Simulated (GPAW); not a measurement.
## Cost against accuracy in the optics of TiO2 (Rutile)

How far do the settings move the optical read-outs of TiO2 (Rutile)?

Program: GPAW 26.7.0. Level of theory: DFT, PBE, plane-wave PAW (GPAW data sets), scalar-relativistic, RPA, optical limit. Results are calculated unless marked as measured.

Most raw output is cut from this account.

## 1. The starting structure

The structure is tetragonal, space group P4_2/mnm (No. 136). Conventional cell: a = 4.592 Å, b = 4.592 Å, c = 2.957 Å, α = 90.00°, β = 90.00°, γ = 90.00°. Nearest to Ti lie 6 O at 1.95 to 1.98 Å. Nearest to O lie 3 Ti at 1.95 to 1.98 Å. Farther neighbours and most contacts between anions are not listed.

## 2. Ground state

The self-consistent density comes first; it also tells whether there is a gap, which decides the occupations and the need for a Drude term.

This step: DFT, PBE, plane-wave PAW (GPAW data sets), scalar-relativistic, ground state (GPAW 26.7.0).

File gs.py:

```python
from ase import Atoms
from ase.dft.bandgap import bandgap
from gpaw import GPAW, PW, FermiDirac

atoms = Atoms(['Ti', 'Ti', 'O', 'O', 'O', 'O'],
              cell=[[4.592200000000, 0.000000000000, 0.000000000000],
                    [0.000000000000, 4.592200000000, 0.000000000000],
                    [0.000000000000, 0.000000000000, 2.957400000000]],
              scaled_positions=[[0.500000000000, 0.500000000000, 0.500000000000],
                                [0.000000000000, 0.000000000000, 0.000000000000],
                                [0.804960000000, 0.195040000000, 0.500000000000],
                                [0.695040000000, 0.695040000000, 0.000000000000],
                                [0.195040000000, 0.804960000000, 0.500000000000],
                                [0.304960000000, 0.304960000000, 0.000000000000]],
              pbc=[True, True, True])
atoms.calc = GPAW(mode=PW(500), xc='PBE', kpts={'size': (5, 5, 8), 'gamma': True},
                  occupations=FermiDirac(0.05), maxiter=150, txt='gs.txt')
print('energy (eV)', atoms.get_potential_energy())
print('Fermi level (eV)', atoms.calc.get_fermi_level())
print('valence electrons', atoms.calc.get_number_of_electrons())
print('gap (eV)', bandgap(atoms.calc, output=None)[0])
print('direct gap (eV)', bandgap(atoms.calc, direct=True, output=None)[0])
atoms.calc.write('gs.gpw')
```

On the command line:

```bash
> OMP_NUM_THREADS=1 python gs.py
```

The job ended after 34 s (1 thread of Intel Xeon Platinum 8375C at 2.90GHz (Ice Lake), shared host; peak memory 0.2 GiB).

Read-outs, printed or worked out from the files:

| Property | Result |
| --- | --- |
| energy | -50.4164 eV |
| Fermi energy | 6.572 eV |
| gap on the k-mesh | 1.886 eV |
| direct gap on the mesh | 1.886 eV |
| electrons | 48 |

There is a gap, 1.89 eV on this mesh (points off the mesh can give less), so no carriers' term is needed.

## 3. Bands for the response

The response needs many more empty bands than the density does.

This step: DFT, PBE, plane-wave PAW (GPAW data sets), scalar-relativistic, bands at fixed density (GPAW 26.7.0).

File nscf.py:

```python
from ase.dft.bandgap import bandgap
from gpaw import GPAW, FermiDirac

calc = GPAW('gs.gpw').fixed_density(kpts={'size': (6, 6, 10), 'gamma': True}, nbands=60, convergence={'bands': 54},
                                    occupations=FermiDirac(0.001), txt='nscf.txt')
print('gap (eV)', bandgap(calc, output=None)[0])
print('direct gap (eV)', bandgap(calc, direct=True, output=None)[0])
print('top band over the Fermi level (eV)', min(calc.get_eigenvalues(kpt=k)[53] for k in range(len(calc.get_ibz_k_points()))) - calc.get_fermi_level())
calc.write('full.gpw', mode='all')
```

On the command line:

```bash
> OMP_NUM_THREADS=1 python nscf.py
```

The job ended after 83 s (1 thread; peak memory 0.32 GiB).

## 4. Dielectric function, RPA

Local fields let the induced charge screen the field inside the cell, which as a rule lowers ε, most along directions where the density is uneven.

This step: DFT, PBE, plane-wave PAW (GPAW data sets), scalar-relativistic, RPA, optical limit (GPAW 26.7.0).

File df.py:

```python
from gpaw.response.df import DielectricFunction

df = DielectricFunction('full.gpw', frequencies={'type': 'nonlinear', 'domega0': 0.03, 'omega2': 8},
                        ecut=50,
                        eta=0.15,
                        nbands=54,
                        txt='df.txt')
for direction in ['x', 'z']:
    df.get_dielectric_function(xc='RPA', direction=direction, filename=f'df_{direction}.csv')
```

On the command line:

```bash
> OMP_NUM_THREADS=1 python df.py
```

It took 20 s on 1 thread; peak memory 0.29 GiB.

This step gave:

| Property | Result |
| --- | --- |
| electronic dielectric constant ε∞, mean over x, y and z (by symmetry where fewer were run) | 6.974 |

Sum at mesh points, not converged in k; values under the direct gap are tails of Lorentzian lines. The Im ε by photon energy; read off at these points:

| photon energy (eV) | E ∥ x | E ∥ z |
| --- | --- | --- |
| 0.00 | 0 | 0 |
| 0.50 | 0.0427 | 0.0542 |
| 1.00 | 0.0970 | 0.124 |
| 1.50 | 0.187 | 0.239 |
| 2.00 | 0.413 | 0.517 |
| 2.50 | 1.41 | 2.18 |
| 3.00 | 6.86 | 8.01 |
| 3.50 | 7.36 | 9.39 |
| 3.81 | 7.23 | 10.5 |
| 3.94 | 7.64 | 10.3 |
| 4.00 | 7.59 | 10.1 |
| 4.50 | 7.40 | 7.13 |
| 5.00 | 5.30 | 5.09 |
| 5.50 | 3.79 | 3.88 |
| 6.00 | 3.32 | 4.81 |
| 6.50 | 3.70 | 4.92 |
| 7.00 | 5.22 | 6.41 |
| 7.44 | 5.45 | 11.4 |
| 7.50 | 5.67 | 11.4 |
| 8.00 | 5.04 | 7.50 |
| 8.50 | 3.55 | 5.35 |
| 9.00 | 2.02 | 3.58 |
| 9.50 | 1.86 | 2.75 |
| 10.00 | 1.63 | 1.71 |
| 10.50 | 1.39 | 1.11 |
| 11.00 | 1.24 | 0.855 |
| 11.50 | 1.24 | 0.630 |
| 12.00 | 1.19 | 0.563 |
| 12.50 | 1.14 | 0.716 |
| 13.00 | 1.57 | 0.809 |
| 13.50 | 1.38 | 0.687 |

## 5. Scissors of 0.4 eV

The gap is opened by hand; the transitions move up and the static response falls.

df.py: that of step 4 with these lines changed.

```diff
@@ -6,2 +6,3 @@
                         nbands=54,
+                        eshift=0.4,
                         txt='df.txt')
```

On the command line:

```bash
> OMP_NUM_THREADS=1 python df.py
```

It took 19 s on 1 thread; peak memory 0.29 GiB.

Read-outs, printed or worked out from the files:

| Property | Result |
| --- | --- |
| electronic dielectric constant ε∞, mean over x, y and z (by symmetry where fewer were run) | 6.536 |

The runs together, line E ∥ x. Table of Im ε, E ∥ x by photon energy; read off at these points:

```csv
photon energy (eV),base run,scissors of 0.4 eV
0.00,0,0
0.50,0.0427,0.0312
1.00,0.0970,0.0687
1.50,0.187,0.123
2.00,0.413,0.224
2.50,1.41,0.522
3.00,6.86,2.04
3.50,7.36,6.84
3.94,7.64,7.32
4.00,7.59,7.14
4.33,7.13,7.64
4.50,7.40,7.26
5.00,5.30,7.06
5.50,3.79,4.92
6.00,3.32,3.70
6.50,3.70,3.41
7.00,5.22,3.75
7.50,5.67,5.47
8.00,5.04,5.78
8.50,3.55,4.77
9.00,2.02,3.35
9.50,1.86,1.91
10.00,1.63,1.82
10.50,1.39,1.58
11.00,1.24,1.37
11.50,1.24,1.22
12.00,1.19,1.27
12.50,1.14,1.24
13.00,1.57,1.19
13.50,1.38,1.67
```

ε∞ goes from 6.97 to 6.54, at about the same cost with the bands' step included (this step alone took 19 s, against 20 s).

The most distinct maxima of the Im ε, E ∥ x (base run) lie at 3.94 and 7.55 eV, the highest at 3.94 eV. 

## 6. Scissors of 0.8 eV

df.py: that of step 5 with these lines changed.

```diff
@@ -6,3 +6,3 @@
                         nbands=54,
-                        eshift=0.4,
+                        eshift=0.8,
                         txt='df.txt')
```

On the command line:

```bash
> OMP_NUM_THREADS=1 python df.py
```

Elapsed: 19 s, on 1 thread; peak memory 0.29 GiB.

This step gave:

| Quantity | Value |
| --- | --- |
| electronic dielectric constant ε∞, mean over x, y and z (by symmetry where fewer were run) | 6.168 |

The runs together, line E ∥ x. Im ε, E ∥ x against photon energy; read off at these points:

| photon energy (eV) | base run | scissors of 0.8 eV |
| --- | --- | --- |
| 0.00 | 0 | 0 |
| 0.50 | 0.0427 | 0.0237 |
| 1.00 | 0.0970 | 0.0511 |
| 1.50 | 0.187 | 0.0879 |
| 2.00 | 0.413 | 0.146 |
| 2.50 | 1.41 | 0.263 |
| 3.00 | 6.86 | 0.646 |
| 3.50 | 7.36 | 2.90 |
| 3.94 | 7.64 | 6.82 |
| 4.00 | 7.59 | 6.82 |
| 4.50 | 7.40 | 6.95 |
| 4.75 | 6.44 | 7.66 |
| 5.00 | 5.30 | 7.03 |
| 5.50 | 3.79 | 6.69 |
| 6.00 | 3.32 | 4.51 |
| 6.50 | 3.70 | 3.52 |
| 7.00 | 5.22 | 3.54 |
| 7.50 | 5.67 | 4.03 |
| 8.00 | 5.04 | 5.42 |
| 8.39 | 3.77 | 5.83 |
| 8.50 | 3.55 | 5.50 |
| 9.00 | 2.02 | 4.54 |
| 9.50 | 1.86 | 3.04 |
| 10.00 | 1.63 | 1.89 |
| 10.50 | 1.39 | 1.85 |
| 11.00 | 1.24 | 1.53 |
| 11.50 | 1.24 | 1.36 |
| 12.00 | 1.19 | 1.16 |
| 12.50 | 1.14 | 1.28 |
| 13.00 | 1.57 | 1.19 |
| 13.50 | 1.38 | 1.24 |

ε∞ goes from 6.97 to 6.17, at about the same cost with the bands' step included (this step alone took 19 s, against 20 s).

The most distinct maxima of the Im ε, E ∥ x (base run) lie at 3.94 and 7.55 eV, the highest at 3.94 eV. 

## 7. Scissors of 1.2 eV

df.py: that of step 6 with these lines changed.

```diff
@@ -6,3 +6,3 @@
                         nbands=54,
-                        eshift=0.8,
+                        eshift=1.2,
                         txt='df.txt')
```

On the command line:

```bash
> OMP_NUM_THREADS=1 python df.py
```

Elapsed: 19 s, on 1 thread; peak memory 0.29 GiB.

This step gave:

| Quantity | Value |
| --- | --- |
| electronic dielectric constant ε∞, mean over x, y and z (by symmetry where fewer were run) | 5.853 |

The runs together, line E ∥ x. Im ε, E ∥ x against photon energy; read off at these points:

```
photon energy (eV)  base run  scissors of 1.2 eV
              0.00         0                   0
              0.50    0.0427              0.0185
              1.00    0.0970              0.0393
              1.50     0.187              0.0658
              2.00     0.413               0.104
              2.50      1.41               0.168
              3.00      6.86               0.308
              3.50      7.36               0.807
              3.94      7.64                3.34
              4.00      7.59                4.18
              4.50      7.40                6.98
              5.00      5.30                7.22
              5.17      4.62                7.66
              5.50      3.79                7.14
              6.00      3.32                6.17
              6.50      3.70                4.11
              7.00      5.22                3.41
              7.50      5.67                3.64
              8.00      5.04                4.47
              8.50      3.55                5.26
              8.77      2.76                5.81
              9.00      2.02                5.26
              9.50      1.86                4.16
             10.00      1.63                2.64
             10.50      1.39                1.96
             11.00      1.24                1.84
             11.50      1.24                1.46
             12.00      1.19                1.33
             12.50      1.14                1.13
             13.00      1.57                1.27
             13.50      1.38                1.12
```

ε∞ goes from 6.97 to 5.85, at about the same cost with the bands' step included (this step alone took 19 s, against 20 s).

The most distinct maxima of the Im ε, E ∥ x (base run) lie at 3.94 and 7.55 eV, the highest at 3.94 eV. 

## 8. Scissors of 1.6 eV

df.py: that of step 7 with these lines changed.

```diff
@@ -6,3 +6,3 @@
                         nbands=54,
-                        eshift=1.2,
+                        eshift=1.6,
                         txt='df.txt')
```

On the command line:

```bash
> OMP_NUM_THREADS=1 python df.py
```

It took 18 s on 1 thread; peak memory 0.29 GiB.

This step gave:

```
electronic dielectric constant ε∞, mean over x, y and z (by symmetry where fewer were run) : 5.579
```

The runs together, line E ∥ x. The Im ε, E ∥ x by photon energy; read off at these points:

```
photon energy (eV)  base run  scissors of 1.6 eV
              0.00         0                   0
              0.50    0.0427              0.0148
              1.00    0.0970              0.0311
              1.50     0.187              0.0510
              2.00     0.413              0.0778
              2.50      1.41               0.119
              3.00      6.86               0.191
              3.50      7.36               0.363
              3.94      7.64               0.892
              4.00      7.59                1.05
              4.50      7.40                5.89
              5.00      5.30                7.27
              5.50      3.79                7.59
              5.56      3.76                7.66
              6.00      3.32                7.26
              6.50      3.70                5.65
              7.00      5.22                3.85
              7.50      5.67                3.33
              8.00      5.04                3.72
              8.50      3.55                4.88
              9.00      2.02                5.34
              9.15      1.88                5.79
              9.50      1.86                5.19
             10.00      1.63                3.76
             10.50      1.39                2.27
             11.00      1.24                1.97
             11.50      1.24                1.75
             12.00      1.19                1.40
             12.50      1.14                1.29
             13.00      1.57                1.19
             13.50      1.38                1.22
```

ε∞ goes from 6.97 to 5.58, at about the same cost with the bands' step included (this step alone took 18 s, against 20 s).

The most distinct maxima of the Im ε, E ∥ x (base run) lie at 3.94 and 7.55 eV, the highest at 3.94 eV. 

## 9. Scissors of 2 eV

A scissors shift moves all empty bands up rigidly, as a cheap stand-in for the quasiparticle correction.

df.py: that of step 8 with these lines changed.

```diff
@@ -6,3 +6,3 @@
                         nbands=54,
-                        eshift=1.6,
+                        eshift=2.0,
                         txt='df.txt')
```

On the command line:

```bash
> OMP_NUM_THREADS=1 python df.py
```

It took 19 s on 1 thread; peak memory 0.29 GiB.

Numbers from this step:

* electronic dielectric constant ε∞, mean over x, y and z (by symmetry where fewer were run): 5.339

The runs together, line E ∥ x. Table of Im ε, E ∥ x by photon energy; read off at these points:

```csv
photon energy (eV),base run,scissors of 2 eV
0.00,0,0
0.50,0.0427,0.0120
1.00,0.0970,0.0251
1.50,0.187,0.0406
2.00,0.413,0.0605
2.50,1.41,0.0886
3.00,6.86,0.133
3.50,7.36,0.216
3.94,7.64,0.392
4.00,7.59,0.438
4.50,7.40,1.44
5.00,5.30,6.88
5.50,3.79,7.39
6.00,3.32,7.62
6.50,3.70,7.44
7.00,5.22,5.33
7.50,5.67,3.81
8.00,5.04,3.34
8.50,3.55,3.72
9.00,2.02,5.22
9.50,1.86,5.66
10.00,1.63,5.04
10.50,1.39,3.56
11.00,1.24,2.04
11.50,1.24,1.87
12.00,1.19,1.65
12.50,1.14,1.40
13.00,1.57,1.26
13.50,1.38,1.27
```

ε∞ goes from 6.97 to 5.34, at about the same cost with the bands' step included (this step alone took 19 s, against 20 s).

## 10. The ladder

Times include the step that made the bands; memory is that of the last step alone.

Times are for 1 thread of Intel Xeon Platinum 8375C at 2.90GHz (Ice Lake), shared host. The series side by side:

```
no.                       run  electronic dielectric constant ε∞, mean over x, y and z (by symmetry where fewer were run)     time  memory (GiB)
  1  dielectric function, RPA                                                                                       6.974  1.7 min          0.29
  2        scissors of 0.4 eV                                                                                       6.536  1.7 min          0.29
  3        scissors of 0.8 eV                                                                                       6.168  1.7 min          0.29
  4        scissors of 1.2 eV                                                                                       5.853  1.7 min          0.29
  5        scissors of 1.6 eV                                                                                       5.579  1.7 min          0.29
  6          scissors of 2 eV                                                                                       5.339  1.7 min          0.29
```

## 11. Outcome

- electronic dielectric constant ε∞, mean over x, y and z (by symmetry where fewer were run) (RPA): 6.97

What this shows: ε∞ moves most in “scissors of 2 eV” (-23 %), “scissors of 1.6 eV” (-20 %) and “scissors of 1.2 eV” (-16 %). On the mesh the gap is 1.89 eV and the least direct gap 1.89 eV. Across the runs of step 10 the electronic dielectric constant ε∞, mean over x, y and z (by symmetry where fewer were run) runs from 5.34 (scissors of 2 eV) to 6.97 (dielectric function, RPA). Excitons and phonon-assisted transitions are missing; PBE gaps are as a rule too small, which pulls the onset down and ε∞ up. In this version of GPAW the matrix elements of the optical limit are incomplete, which can lower ε − 1 by up to a tenth where first-row anions or d states rule, and shift it by more in d metals. In the base run the sum runs over mesh points 0.23 Å⁻¹ apart with no interpolation, so peaks are partly noise of the mesh and static values carry its error.

[Machine, clock and banner lines and Python warnings are left out of the logs.]

[Logs are printed without paths, hosts, clocks, repeated set-up lines and the standing remarks that a program may print on its own settings, such as how far it seeks lower states.]

[Hosts, paths, dates, database ids (printed as entryN), source tags and the programs' standing remarks are cut or masked in the printed files.]
